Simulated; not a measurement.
# GaSb (F-43m): stress along the axis against strain, fitted and tested on a withheld row

The database entry behind the starting cell differs from later determinations by our own check (about 0.4 % long), so it need not match the best structure at ambient conditions.

System: GaSb (F-43m), 1 Ga and 1 Sb in the cell. From the study “GaSb (F-43m): modes against uniaxial strain along [001]”.

Method: DFT LDA, scalar-relativistic, plane waves, PAW; PAW set soft_1. Settings shared by all rows: cutoff 420 eV, 12×12×12 k-mesh, Gaussian occupations. Spin-orbit coupling is left out, which can matter for the heavy elements here. The PAW files were made for PBE; the program adapts parts of them to the functional of the run, but their partial waves stay those of PBE, an approximation that was not tested in this session. Only the zone centre was solved, so an instability at another wavevector cannot show here. The k mesh is shifted off Γ, so the gap on the mesh misses a band edge that lies there. The shift also lowers the symmetry that the program can use, which splits degenerate modes slightly; labels are left out.

Stress is positive in compression; energies are extrapolated to zero smearing, and E0 is that at rest; the edges not held and the atoms are relaxed in each cell; all runs use 12×12×12 k points and Gaussian smearing of 0.015 eV.

Computed values, one withheld:

```csv
strain (%),stress along the axis (GPa)
-4,2.278
-3,1.748
-2,1.189
-1,0.605
0,-0.004
1,-0.629
2,-1.273
3,-1.930
4,?
```

Q: Fit the rows given and predict the stress along the axis at strain = 4 %.

**Law.** Hooke's law makes the stress proportional to the strain at first, and higher-order elasticity bends the line, so a cubic is fitted; stress is positive in compression. In symbols, σ = c0 + c1 x + c2 x² + c3 x³, x in %, with stress along the axis in GPa.

**Fit.** Least squares on 8 rows gives c0 = -0.0028312, c1 = -0.61756, c2 = -0.0097944 and c3 = 5.1010e-4.

```csv
strain (%),computed,fit,computed − fit
-4,2.278,2.2781,-0.0001
-3,1.748,1.7479,0.0001
-2,1.189,1.1890,0.0000
-1,0.605,0.6044,0.0006
0,-0.004,-0.0028,-0.0012
1,-0.629,-0.6297,0.0007
2,-1.273,-1.2730,0.0000
3,-1.930,-1.9299,-0.0001
```

The slope at zero strain gives a Young’s modulus of −100 c1 = 61.8 GPa along [001].

**Prediction.** At strain = 4 % the law predicts -2.5971 GPa. The computed value is -2.598 GPa, 0.0009 below the prediction (under 0.1 % of it). The row lies beyond the fitted rows, so this is an extrapolation. The miss is 1.7 times the rms residual of the fit, 0.0005.

Measured cost of this study's runs, whether or not they are used above (LDA, GaSb, 2 atoms, k-mesh 12×12×12, cutoff 420 eV), all on 4 threads of Intel Xeon Platinum 8375C at 2.90GHz (Ice Lake), shared host:

| run | runs | wall time |
| --- | --- | --- |
| cell relaxation | 10 | 10 to 36 s each |
| DFPT phonons | 9 | 28 to 87 s each |

[Logs are printed without paths, hosts, clocks, repeated set-up lines and the standing remarks that a program may print on its own settings, such as how far it seeks lower states.]

[Hosts, paths, dates, database ids (printed as entryN), source tags and the programs' standing remarks are cut or masked in the printed files.]
